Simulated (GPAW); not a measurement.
The B K edge of atom 2 in YB2 (P6/mmm), with 3 B at 1.91 Å (trigonal planar, site symmetry -6m2), was computed in 2 ways: excited-electron core hole (neutral cell) and no core hole. Program and functional: GPAW, LDA, Gaussian full width 0.9 eV up to 4 eV, rising linearly to 3.5 eV at 25 eV; cells of 3 and 24 atoms (the run without a hole in the smaller).

Each run is counted from its own lowest empty level or Fermi level and scaled to a mean of 1 over its first 20 eV.

```csv
E (eV),run 1,run 2
-2.00,0.00,0.00
-1.25,0.00,0.00
-0.50,0.04,0.05
0.25,0.22,0.27
1.00,0.23,0.19
1.75,0.44,0.17
2.50,0.93,0.48
3.25,0.98,0.58
4.00,1.02,0.52
4.75,1.35,0.58
5.50,1.62,0.68
6.25,1.96,0.81
7.00,2.09,1.14
7.75,1.72,1.41
8.50,1.72,1.43
9.25,1.70,1.42
10.00,1.67,1.44
10.75,1.57,1.67
11.50,1.19,1.87
12.25,0.86,1.80
13.00,0.78,1.58
13.75,0.81,1.45
14.50,0.74,1.40
15.25,0.61,1.35
16.00,0.50,1.20
16.75,0.43,0.96
17.50,0.39,0.73
18.25,0.38,0.58
19.00,0.38,0.50
19.75,0.41,0.47
20.50,0.47,0.49
21.25,0.56,0.54
22.00,0.66,0.64
22.75,0.73,0.75
23.50,0.75,0.84
24.25,0.71,0.89
25.00,0.64,0.88
25.75,0.56,0.82
26.50,0.49,0.73
27.25,0.46,0.65
28.00,0.46,0.61
28.75,0.48,0.61
29.50,0.50,0.62
30.25,0.49,0.62
31.00,0.48,0.61
31.75,0.47,0.59
```

Q: Which run is which?

Run 1: excited-electron core hole (neutral cell) (area from −2 to 6 eV 5.3, main maxima 3.0 eV (1.00), 6.7 eV (2.13), 8.8 eV (1.73) and 23.4 eV (0.75)). Run 2: no core hole (area from −2 to 6 eV 2.7, main maxima 0.4 eV (0.28), 3.0 eV (0.60) and 11.7 eV (1.88)). With each curve scaled to its own mean, the area from −2 to 6 eV with the hole is 5.3 against 2.7, and the centre of weight from −1 to 20 eV moves by -2.1 eV: the hole pulls the absorber's empty states down.

Measured cost of the runs behind these results (GPAW, LDA, YB2, cutoff 430 eV), all on 4 MPI ranks of Arm Neoverse V2, shared host:

| run | atoms | k-mesh | spectrum's k-mesh | empty bands | core hole | wall time |
| --- | --- | --- | --- | --- | --- | --- |
| SCF | 3 | 9×9×7 | – | – | – | 4 s |
| core-level spectrum | 3 | 12×12×9 | 11×11×8 | 30 | – | 26 s |
| core-level spectrum | 24 | 5×5×3 | 6×6×4 | 216 | XCH | 22 min |

[Banner, clock and machine lines of the logs are left out without a mark of their own.]

[Logs are printed without paths, hosts, clocks, repeated set-up lines and the standing remarks that a program may print on its own settings, such as how far it seeks lower states.]

[Hosts, paths, dates, database ids (printed as entryN), source tags and the programs' standing remarks are cut or masked in the printed files.]

[Lists of maxima count a maximum above −3 eV only where it reaches 4 % of the highest in the window and stands out from its surroundings by 2 % of it (1.5 % where it reaches 55 %); shoulders and weaker maxima are passed over, and of the rest the first, up to two pre-edge ones and the few strongest are named.]
